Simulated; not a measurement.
# GaN (F-43m): La_Ga, q = +1

Wanted: the geometry of La_Ga at charge +1 in GaN (F-43m), and the states that it brings. We take a cell of 54 host atoms with 1 Ga taken out and 1 La put in.

Program: an electronic-structure code. Level of theory: plane-wave PAW DFT, r2SCAN; relaxation and single points of a defect supercell at fixed charge in a uniform background. Results are calculated unless marked as measured.

### Step 1. Starting point

The cell holds 54 atoms: 26 Ga, 27 N and 1 La. Cell: a = 9.542 Å, b = 9.542 Å, c = 9.542 Å, α = 60.0°, β = 60.0°, γ = 60.0°. It derives from GaN (space group F-43m). Nearest the centre at fractional (0.333, 0.667, 0.667): La35 at 0.00 Å, N30 at 1.95 Å, N18 at 1.95 Å, N34 at 1.95 Å, N36 at 1.95 Å, Ga33 at 3.18 Å, Ga17 at 3.18 Å, Ga29 at 3.18 Å. The cell carries charge +1.

As a file:

```xyz
54
Lattice="0.0000 6.7473 6.7473 6.7473 0.0000 6.7473 6.7473 6.7473 0.0000" Properties=species:S:1:pos:R:3 pbc="T T T"
Ga    0.0000    0.0000    0.0000
N     1.1245    1.1245    1.1245
Ga    2.2491    2.2491    0.0000
N     3.3736    3.3736    1.1245
Ga    4.4982    4.4982    0.0000
N     5.6227    5.6227    1.1245
Ga    2.2491    0.0000    2.2491
N     3.3736    1.1245    3.3736
Ga    4.4982    2.2491    2.2491
N     5.6227    3.3736    3.3736
Ga    6.7473    4.4982    2.2491
N     7.8718    5.6227    3.3736
Ga    4.4982    0.0000    4.4982
N     5.6227    1.1245    5.6227
Ga    6.7473    2.2491    4.4982
N     7.8718    3.3736    5.6227
Ga    8.9964    4.4982    4.4982
N    10.1209    5.6227    5.6227
Ga    0.0000    2.2491    2.2491
N     1.1245    3.3736    3.3736
Ga    2.2491    4.4982    2.2491
N     3.3736    5.6227    3.3736
Ga    4.4982    6.7473    2.2491
N     5.6227    7.8718    3.3736
Ga    2.2491    2.2491    4.4982
N     3.3736    3.3736    5.6227
Ga    4.4982    4.4982    4.4982
N     5.6227    5.6227    5.6227
Ga    6.7473    6.7473    4.4982
N     7.8718    7.8718    5.6227
Ga    4.4982    2.2491    6.7473
N     5.6227    3.3736    7.8718
Ga    6.7473    4.4982    6.7473
N     7.8718    5.6227    7.8718
La    8.9964    6.7473    6.7473
N    10.1209    7.8718    7.8718
Ga    0.0000    4.4982    4.4982
N     1.1245    5.6227    5.6227
Ga    2.2491    6.7473    4.4982
N     3.3736    7.8718    5.6227
Ga    4.4982    8.9964    4.4982
N     5.6227   10.1209    5.6227
Ga    2.2491    4.4982    6.7473
N     3.3736    5.6227    7.8718
Ga    4.4982    6.7473    6.7473
N     5.6227    7.8718    7.8718
Ga    6.7473    8.9964    6.7473
N     7.8718   10.1209    7.8718
Ga    4.4982    4.4982    8.9964
N     5.6227    5.6227   10.1209
Ga    6.7473    6.7473    8.9964
N     7.8718    7.8718   10.1209
Ga    8.9964    8.9964    8.9964
N    10.1209   10.1209   10.1209
```

The host's dielectric constants go in as inputs: 6.00 for the electrons alone, 10.56 with the ions, computed on the host (DFPT, PBEsol, on the r2SCAN cell), and a cell off the functional's own equilibrium shifts the ionic part.

The cell's shortest repeat is 9.5 Å.

Spin is on, and the cell's moment is fixed at 1 μB.

### Step 2. Relaxation, r2SCAN

Each atom starts 0.05 Å or so off its site in a random direction: a symmetric start keeps its symmetry, and would miss off-centre moves and Jahn–Teller distortions. Forces are taken on a 2×2×2 shifted mesh. The cell holds 1 electron fewer than the neutral one, with a uniform background that keeps it neutral on the whole. The electron count is odd, so at least one spin is unpaired; this run locks the moment at 1 μB.

qp1_M1.relax/input.yaml reads:

```yaml
crystal:
  lattice:
    - [0.0, 6.74729083, 6.74729083]
    - [6.74729083, 0.0, 6.74729083]
    - [6.74729083, 6.74729083, 0.0]
  atoms:
    - { symbol: Ga, position: [0.0, 0.0, 0.0] }
    - { symbol: "N", position: [0.08333333, 0.08333333, 0.08333333] }
    - { symbol: Ga, position: [0.0, 0.0, 0.33333333] }
    - { symbol: "N", position: [0.08333333, 0.08333333, 0.41666667] }
    - { symbol: Ga, position: [0.0, 0.0, 0.66666667] }
    - { symbol: "N", position: [0.08333333, 0.08333333, 0.75] }
    - { symbol: Ga, position: [0.0, 0.33333333, 0.0] }
    - { symbol: "N", position: [0.08333333, 0.41666667, 0.08333333] }
    - { symbol: Ga, position: [0.0, 0.33333333, 0.33333333] }
    - { symbol: "N", position: [0.08333333, 0.41666667, 0.41666667] }
    - { symbol: Ga, position: [0.0, 0.33333333, 0.66666667] }
    - { symbol: "N", position: [0.08333333, 0.41666667, 0.75] }
    - { symbol: Ga, position: [0.0, 0.66666667, 0.0] }
    - { symbol: "N", position: [0.08333333, 0.75, 0.08333333] }
    - { symbol: Ga, position: [0.0, 0.66666667, 0.33333333] }
    - { symbol: "N", position: [0.08333333, 0.75, 0.41666667] }
    - { symbol: Ga, position: [0.0, 0.66666667, 0.66666667] }
    - { symbol: "N", position: [0.08333333, 0.75, 0.75] }
    - { symbol: Ga, position: [0.33333333, 0.0, 0.0] }
    - { symbol: "N", position: [0.41666667, 0.08333333, 0.08333333] }
    - { symbol: Ga, position: [0.33333333, 0.0, 0.33333333] }
    - { symbol: "N", position: [0.41666667, 0.08333333, 0.41666667] }
    - { symbol: Ga, position: [0.33333333, 0.0, 0.66666667] }
    - { symbol: "N", position: [0.41666667, 0.08333333, 0.75] }
    - { symbol: Ga, position: [0.33333333, 0.33333333, 0.0] }
    - { symbol: "N", position: [0.41666667, 0.41666667, 0.08333333] }
    - { symbol: Ga, position: [0.33333333, 0.33333333, 0.33333333] }
    - { symbol: "N", position: [0.41666667, 0.41666667, 0.41666667] }
    - { symbol: Ga, position: [0.33333333, 0.33333333, 0.66666667] }
    - { symbol: "N", position: [0.41666667, 0.41666667, 0.75] }
    - { symbol: Ga, position: [0.33333333, 0.66666667, 0.0] }
    - { symbol: "N", position: [0.41666667, 0.75, 0.08333333] }
    - { symbol: Ga, position: [0.33333333, 0.66666667, 0.33333333] }
    - { symbol: "N", position: [0.41666667, 0.75, 0.41666667] }
    - { symbol: La, position: [0.33333333, 0.66666667, 0.66666667] }
    - { symbol: "N", position: [0.41666667, 0.75, 0.75] }
    - { symbol: Ga, position: [0.66666667, 0.0, 0.0] }
    - { symbol: "N", position: [0.75, 0.08333333, 0.08333333] }
    - { symbol: Ga, position: [0.66666667, 0.0, 0.33333333] }
    - { symbol: "N", position: [0.75, 0.08333333, 0.41666667] }
    - { symbol: Ga, position: [0.66666667, 0.0, 0.66666667] }
    - { symbol: "N", position: [0.75, 0.08333333, 0.75] }
    - { symbol: Ga, position: [0.66666667, 0.33333333, 0.0] }
    - { symbol: "N", position: [0.75, 0.41666667, 0.08333333] }
    - { symbol: Ga, position: [0.66666667, 0.33333333, 0.33333333] }
    - { symbol: "N", position: [0.75, 0.41666667, 0.41666667] }
    - { symbol: Ga, position: [0.66666667, 0.33333333, 0.66666667] }
    - { symbol: "N", position: [0.75, 0.41666667, 0.75] }
    - { symbol: Ga, position: [0.66666667, 0.66666667, 0.0] }
    - { symbol: "N", position: [0.75, 0.75, 0.08333333] }
    - { symbol: Ga, position: [0.66666667, 0.66666667, 0.33333333] }
    - { symbol: "N", position: [0.75, 0.75, 0.41666667] }
    - { symbol: Ga, position: [0.66666667, 0.66666667, 0.66666667] }
    - { symbol: "N", position: [0.75, 0.75, 0.75] }
  host:
    repeats: [3, 3, 3]
    atoms:
      - { symbol: Ga, position: [0.0, 0.0, 0.0] }
      - { symbol: "N", position: [0.25, 0.25, 0.25] }
total_charge: 1
basis:
  ecutwfc: 500
  xc_grid: 2
hamiltonian:
  xc: r2scan
  pseudopotentials: { kind: paw, paw: { folder: soft_1 } }
kpoints:
  mp_grid: { grid: [2, 2, 2], shift: [0.5, 0.5, 0.5] }
magnetization:
  spin_polarized: true
  initial_magnetization: 1
  spin_locking: { lock_magnetization: hard }
scf:
  occupations: { method: fixed }
  max_iter: 100
output:
  forces: true
  charged_corrections:
    epsilon: 6.0
    static_epsilon: 10.56
    defect_position: [0.333333, 0.666667, 0.666667]
relax:
  f_tol: 0.02
  max_steps: 80
  random_displacement: { amplitude: 0.05, seed: 2886 }
checkpoint:
  write: "../qp1_M1.relax.run"
  compress: false
  write_wavefunctions: true
  write_every: 100000
```

On the command line:

```bash
dft run input.yaml --threads 4 --pin off --max-ram 7536MiB --backend cpu --events-out ev --progress --plain --runs-dir out
```

Numbers of over 12 decimals in the logs are rounded to 6 here.

The log of the run:

```text
[... repeated set-up lines and file paths are left out, and long positions are rounded to six places ...]
Warning: This run holds its total moment fixed (magnetization.spin_locking.lock_magnetization: hard) and mixes its density by anderson or broyden (scf.mixing.algorithm, typed or taken by auto). [...]
Engine: dft, x86_64-unknown-linux-gnu
Pseudopotentials: kind: paw
Pseudopotential: Ga, paw, valence charge 13, recommended cutoff 500 eV (meta_gga), soft_1/Ga.paw
Pseudopotential: N, paw, valence charge 5, recommended cutoff 500 eV (meta_gga), soft_1/N.paw
Pseudopotential: La, paw, valence charge 11, recommended cutoff 500 eV (meta_gga), soft_1/La.paw
Functional definition: r2SCAN
  parameter k0 = 0.174
  parameter k1 = 0.065
  parameter a1 = 4.9479
  exchange = r2scan_x(k0 = k0, k1 = k1, a1 = a1)
  correlation = r2scan_c
Crystal: 54 atoms, lattice volume = 614.353 Å³
Basis set: ecut = 500 eV, 15593 PW (Γ), exchange–correlation on 144×144×144 points (8 copies of the dense FFT grid, shifted against one another)
Bands: 296, of which v1, the nominal top of the filled ones, is band 242 counted from 1 (241 counted from 0)
Symmetry: 1 space group operations
k-points: 4 of 8 (time reversal used)
Non-local potential: Ga, projectors of the file, l = 0: 2, l = 1: 2, l = 2: 3, l = 3: 1
Non-local potential: N, projectors of the file, l = 0: 2, l = 1: 2, l = 2: 1
Non-local potential: La, projectors of the file, l = 0: 3, l = 1: 2, l = 2: 2, l = 3: 3
PAW form: soft (Blöchl's): semilocal exchange-correlation on the pseudo side does not see the compensation charge
PAW frozen core: Ga, regenerated for the run's functional (the file was generated under x = pbe(κ = 0.804, μ = 0.219515), c = pbe(β = 0.066725))
PAW frozen core: N, regenerated for the run's functional (the file was generated under x = pbe(κ = 0.804, μ = 0.219515), c = pbe(β = 0.066725))
PAW frozen core: La, regenerated for the run's functional (the file was generated under x = pbe(κ = 0.804, μ = 0.219515), c = pbe(β = 0.066725))
PAW one-centre angular grid: Ga, 590 points (default); XC on 160 Gauss nodes
PAW one-centre angular grid: N, 302 points (default); XC on 160 Gauss nodes
PAW one-centre angular grid: La, 974 points (default); XC on 160 Gauss nodes
Initial density: superposition of atomic densities (chi_scale 0.1, normalization cell, long waves kept (reshape's long-wave potential 0.10 eV rms))
Starting moments: Σ|m| = 1 μB on 54 of 54 sites
Initial wavefunctions: pseudopotential atomic-orbital guess
Functional: x = r2scan, c = r2scan; τ floored in thin density (d = 2e-4 eV/Å³)
SCF iter   1: F=—  HF=-115260.922592 eV  |F-HF|=—  |Δ(HF+E_count)|=         —  Δρ=6.21e-2 (↑6.13e-2 ↓6.21e-2)  dr2=9.42e1  dr2_τ=2.13e0  dr2_m=5.04e-2  M=1.000 μB ∫|m|=1.038 μB  β_m=1.20  ethr=3.10e-3  ⟨swp⟩=4.0  Hψ=6344  notcnv=0  defer=374
preconditioner: auto → Resta (q_TF=auto, 2.621 Å⁻¹)  ε∞=4.8  [insulator: Δε(μ)=0.097 eV  Ē_g=16.914 eV  n_scr=168 (ndim 8)  ℏωp=32.9 eV  f_vac=0.000  ε∞_Penn≈4.8]
spin=Collinear: Resta preconditioning applied to the charge; magnetization (m = ρ↑ − ρ↓) channel mixes plain (no charge-response kernel on spin).
SCF iter   2: F=—  HF=-115244.556637 eV  |F-HF|=—  |Δ(HF+E_count)|=    1.64e1  Δρ=4.01e-2 (↑4.01e-2 ↓3.94e-2)  dr2=3.70e1  dr2_τ=1.00e-1  dr2_m=2.02e-3  M=1.000 μB ∫|m|=1.199 μB  β_m=1.20  ethr=3.10e-3  ⟨swp⟩=2.8  Hψ=4570  notcnv=0  defer=411  κ⁻¹=1.0e0(r=1)
SCF iter   3: F=—  HF=-115239.947054 eV  |F-HF|=—  |Δ(HF+E_count)|=    4.61e0  Δρ=1.90e-2 (↑1.63e-2 ↓1.90e-2)  dr2=4.43e0  dr2_τ=5.01e-2  dr2_m=1.04e-1  M=1.000 μB ∫|m|=1.381 μB  β_m=1.20  ethr=3.10e-3  ⟨swp⟩=3.5  Hψ=6582  notcnv=0  defer=416  κ⁻¹=8.0e-2(r=2)
SCF iter   4: F=—  HF=-115239.911012 eV  |F-HF|=—  |Δ(HF+E_count)|=   3.60e-2  Δρ=1.20e-2 (↑1.19e-2 ↓1.20e-2)  dr2=2.16e0  dr2_τ=1.67e-2  dr2_m=2.67e-3  M=1.000 μB ∫|m|=1.211 μB  β_m=1.20  ethr=9.18e-4  ⟨swp⟩=2.0  Hψ=2600  notcnv=0  defer=420  κ⁻¹=1.4e-2(r=3)
SCF iter   5: F=—  HF=-115239.840761 eV  |F-HF|=—  |Δ(HF+E_count)|=   7.03e-2  Δρ=4.39e-3 (↑4.19e-3 ↓4.39e-3)  dr2=3.43e-1  dr2_τ=3.20e-3  dr2_m=2.70e-3  M=1.000 μB ∫|m|=1.147 μB  β_m=1.20  ethr=4.47e-4  ⟨swp⟩=2.0  Hψ=3293  notcnv=0  defer=410  κ⁻¹=2.6e-3(r=4)
SCF iter   6: F=—  HF=-115239.866107 eV  |F-HF|=—  |Δ(HF+E_count)|=   2.53e-2  Δρ=2.42e-3 (↑2.13e-3 ↓2.42e-3)  dr2=8.30e-2  dr2_τ=7.79e-4  dr2_m=1.76e-3  M=1.000 μB ∫|m|=1.125 μB  β_m=1.20  ethr=7.11e-5  ⟨swp⟩=2.0  Hψ=3481  notcnv=0  defer=420  κ⁻¹=1.1e-3(r=5)
SCF iter   7: F=—  HF=-115239.893549 eV  |F-HF|=—  |Δ(HF+E_count)|=   2.74e-2  Δρ=1.44e-3 (↑1.36e-3 ↓1.44e-3)  dr2=2.28e-2  dr2_τ=1.60e-4  dr2_m=7.42e-4  M=1.000 μB ∫|m|=1.118 μB  β_m=1.20  ethr=1.72e-5  ⟨swp⟩=2.6  Hψ=3922  notcnv=0  defer=420  κ⁻¹=1.3e-4(r=6)
SCF iter   8: F=—  HF=-115239.901892 eV  |F-HF|=—  |Δ(HF+E_count)|=   8.34e-3  Δρ=1.05e-3 (↑8.75e-4 ↓1.05e-3)  dr2=1.12e-2  dr2_τ=5.63e-5  dr2_m=1.86e-4  M=1.000 μB ∫|m|=1.112 μB  β_m=1.20  ethr=4.71e-6  ⟨swp⟩=2.0  Hψ=3917  notcnv=0  defer=420  κ⁻¹=5.6e-5(r=7)
SCF iter   9: F=—  HF=-115239.904437 eV  |F-HF|=—  |Δ(HF+E_count)|=   2.55e-3  Δρ=5.07e-4 (↑5.07e-4 ↓4.78e-4)  dr2=2.92e-3  dr2_τ=2.32e-5  dr2_m=7.13e-5  M=1.000 μB ∫|m|=1.111 μB  β_m=1.20  ethr=2.32e-6  ⟨swp⟩=2.1  Hψ=3918  notcnv=0  defer=420  κ⁻¹=1.3e-5(r=8)
[...]
relax step   6: F+E_penalty+E_count = -115245.54494690 eV  Δ(F+E_penalty+E_count) = -1.468e-2 eV  max|allowed force component| = 4.754e-2 eV/Å  Δτ_max = 0.0389 Å  (13 SCF iters, accepted)
[...]
relax step   7: F+E_penalty+E_count = -115245.54542929 eV  Δ(F+E_penalty+E_count) = -4.824e-4 eV  max|allowed force component| = 1.568e-2 eV/Å  Δτ_max = 0.0111 Å  (9 SCF iters, accepted)
NSCF: frozen V_eff on 4 k-points
the band table was solved once a step of the walk had ended and its energy, with any forces and stress, was formed, with the checks that follow a solve (9368 applications of the Hamiltonian). They found nothing against the state; [...]
iter 1 solved again at ethr=8.64e-12 eV; its pass at ethr=3.10e-3 eV (dr2=4.17e-8 eV) is discarded
SCF iter   1: F=—  HF=-115245.545429 eV  |F-HF|=—  |Δ(HF+E_count)|=         —  Δρ=1.64e-6 (↑1.63e-6 ↓1.64e-6)  dr2=4.17e-8  dr2_τ=5.88e-10  dr2_m=6.89e-10  M=1.000 μB ∫|m|=1.176 μB  β_m=1.20  ethr=8.64e-12  ⟨swp⟩=1.0  Hψ=6592  notcnv=0
SCF iter   2: F=-115245.545429 eV  HF=-115245.545429 eV  |F-HF|=1.74e-8  |Δ(HF+E_count)|=   1.73e-8  Δρ=1.22e-6 (↑1.18e-6 ↓1.22e-6)  dr2=2.38e-8  dr2_τ=2.34e-10  dr2_m=6.38e-11  M=1.000 μB ∫|m|=1.176 μB  ethr=8.64e-12  ⟨swp⟩=3.0  Hψ=6257  notcnv=0
SCF 8 converged in 2 iterations: F = -115245.545429 eV  dr2 = 2.38e-8
NSCF: frozen V_eff on 4 k-points
the band table was solved once a step of the walk had ended and its energy, with any forces and stress, was formed, with the checks that follow a solve (6895 applications of the Hamiltonian). They found nothing against the state; [...]
SCF converged after 2 iterations
Stability not checked: this state was not tested for a lower state beside it, because the mixer in use, unlike msr1, does not test its closes by its own steps (another_mixer; see scf.mixing.algorithm and scf.lower_state_search)
Magnetization: 1.0000 μB (242.0000 up, 241.0000 down)
Absolute magnetization: 1.1779 μB (∫|ρ↑−ρ↓|, with the PAW one-centre terms)
Spin contamination: 0.0062 ħ² per cell (⟨S²⟩ above its minimum at these occupations)
Per-site moments (μB) at R_I (Å): [(1.6638283032373917e-6, 0.803195), (0.000319415, 0.801536), (-7.666164842442313e-7, 0.803366), [... 51 left out ...]
Free energy (F): -115245.545429 eV
Harris-Foulkes:  -115245.545429 eV  (|F-HF|=1.74e-8)
Internal energy: -115245.545429 eV  (E = F + TS)
E sigma→0 (E₀):  -115245.545429 eV
Fermi energy:    9.812546 (↑ 9.790591, ↓ 9.812546) eV
--- Per-component energies (eV) ---
  E_band       = -237.697800
  E_kinetic    = 6581.785250
  E_local      = -37354.565419  (includes V_loc(G=0)·N_el)
  E_nonlocal   = -1257.593281
  E_hartree    = 23654.781840
  E_xc         = -3206.063903
  E_vxc        = -3881.304103  (∫ρ·V_xc dr)
  E_paw        = -61244.493674  (= ΣΔE_a)
  E_vpaw       = -11846.824592  (= ΣTr[D̂ρ^β])
  E_aug_tail   = 0.000489  (compensation charges beyond the density's cutoff)
  E_vtau       = 211.239711  (kinetic-family band-sum trace: ∫τ·v_τ [+ j·A + Jᵃ·Aᵃ] dr)
  E_ewald      = -42401.687006
  E_core_change = -17.709725  (= ΣΔE_core)
  E_smearing   = -0.000000  (= −TS)
  E_closure    = -0.000000  (closes the sum)
  E_deformation_potential = 18.721148  (in the stress; not in F)
  Σ components = -115245.545429   (vs F -115245.545429, Δ=0.00e0)
--- Forces (eV/Å), atoms counted from 1 ---
  atom   1  Ga    -0.00281329     0.00192205     0.00165141
  atom   2  N     -0.00101873     0.00157237     0.00003394
  [... 14 atoms left out ...]
  atom  17  Ga     0.00478810     0.01096055     0.00874359
  atom  18  N      0.00361060    -0.00645219    -0.00538672
  [... 6 atoms left out ...]
  atom  25  Ga     0.00317178     0.00081666    -0.00514899
  [... 3 atoms left out ...]
  atom  29  Ga    -0.00185194    -0.00654674    -0.00482114
  atom  30  N      0.01525498    -0.01156475    -0.00483823
  [... 2 atoms left out ...]
  atom  33  Ga     0.01052886    -0.00482601    -0.00829734
  atom  34  N      0.00509387    -0.00773405     0.00444885
  atom  35  La    -0.00135079    -0.00626249     0.01558466
  atom  36  N      0.00634157    -0.00519584     0.00417257
  [... 10 atoms left out ...]
  atom  47  Ga    -0.01511055     0.01162674     0.00046602
  [... 7 atoms left out ...]
  max |Σ_I F_I| component: 5.95e-3 eV/Å
--- Charged-cell corrections in eV (Makov–Payne, q = +1.000 e, ε = 10.560) ---
  F (periodic)     = -115245.545429  (uncorrected; the corrections below are reported, never added to it)
  E_corr1          = +0.231646  (monopole, q²α_M/2εL)
  F Makov-Payne    = -115245.313783  (F + E_corr1; no measured alignment; for a localised charge, not one spread in a band: unchecked)
  no potential alignment in this run, which stands beside a crystal: run the host's input off dft write-host-input, and read the two finished runs by dft place-levels (neither reads a slab, a wire or a sheet, whose cell leaves a vacuum)
--- Band table (eV; the first three rows and the last of 8) ---
  k-point 0 ↑: bands = ["-21.3035", "-7.5590", "-7.0024", "-6.8905", [... 288 left out ...] "18.5795", "18.7191", "18.7337", "18.8055"]
  k-point 1 ↑: bands = ["-21.3035", "-7.5699", "-6.9867", "-6.9431", [... 288 left out ...] "18.4338", "18.4830", "18.6577", "18.7040"]
  [... further k-points left out ...]
--- Relaxed structure (7 steps of the walk, 6 accepted, 0 SCFs on fresh bases) ---
  F+E_penalty+E_count = -115245.54542929 eV   max|allowed force component| = 1.568e-2 eV/Å
  atoms:
    - { symbol: Ga, position: [-0.001318, 0.003341, -0.001542] }
    - { symbol: N, position: [0.083043, 0.085426, 0.081966] }
    [... 14 atoms left out ...]
    - { symbol: Ga, position: [-0.006788, 0.670911, 0.664926] }
    - { symbol: N, position: [0.052658, 0.763943, 0.758026] }
    [... 6 atoms left out ...]
    - { symbol: Ga, position: [0.331432, 0.321194, 0.015053] }
    [... 3 atoms left out ...]
    - { symbol: Ga, position: [0.331237, 0.321788, 0.664143] }
    - { symbol: N, position: [0.438215, 0.351667, 0.770759] }
    [... 2 atoms left out ...]
    - { symbol: Ga, position: [0.331871, 0.670593, 0.327079] }
    - { symbol: N, position: [0.424213, 0.762778, 0.388047] }
    - { symbol: La, position: [0.340517, 0.641933, 0.676666] }
    - { symbol: N, position: [0.424547, 0.764480, 0.757968] }
    [... 10 atoms left out ...]
    - { symbol: Ga, position: [0.681838, 0.321807, 0.664184] }
    [... 7 atoms left out ...]
```

Elapsed: 10 min, on 4 threads of AMD EPYC 9R14 (Zen 4), shared host; peak memory 6.1 GiB; 40 min of CPU time.

The steps of the relaxation:

```csv
step,energy less that of the first step (eV),largest force component (eV/Å)
1,0.0000,5.8334
2,-4.5591,1.8404
3,-5.5694,0.3117
4,-5.6248,0.1385
5,-5.5967,0.3445
6,-5.6394,0.0475
7,-5.6399,0.0157
```

Relaxation step 5 was tried and not accepted.

The atoms that moved most (Å, from the sites as typed, ahead of the random displacement, the mean shift of all atoms taken out):

```csv
atom,dx,dy,dz,length
N30,-0.299,0.292,-0.294,0.511
N36,0.151,0.113,0.150,0.241
N18,0.148,-0.147,-0.114,0.237
N34,-0.108,-0.136,0.136,0.221
La35,-0.100,0.122,-0.119,0.198
Ga25,0.019,0.095,-0.095,0.136
Ga29,-0.096,-0.025,-0.093,0.135
Ga47,-0.095,0.092,0.024,0.134
```

The largest force component ends at 0.0157 eV/Å, within the tolerance of 0.02 eV/Å. The energy fell by 5.64 eV, counted from the randomly displaced start.

Neighbours of La35 at the end:

```csv
atom,distance (Å)
N18,2.253
N36,2.254
N34,2.258
N30,2.262
Ga25,3.147
Ga47,3.159
Ga29,3.162
Ga31,3.225
Ga13,3.227
Ga53,3.235
Ga17,3.240
Ga51,3.246
Ga33,3.248
```

(Continued in part 2 of 2.)

[Logs are printed without paths, hosts, clocks, repeated set-up lines and the standing remarks that a program may print on its own settings, such as how far it seeks lower states.]

[Hosts, paths, dates, database ids (printed as entryN), source tags and the programs' standing remarks are cut or masked in the printed files.]

[A defect's name tells the site on which it was built; relaxed atoms can leave that site.]

[For some hosts the program warned that the k-mesh of the response run may be too coarse for force constants and the static dielectric constant; such warnings are not shown here.]
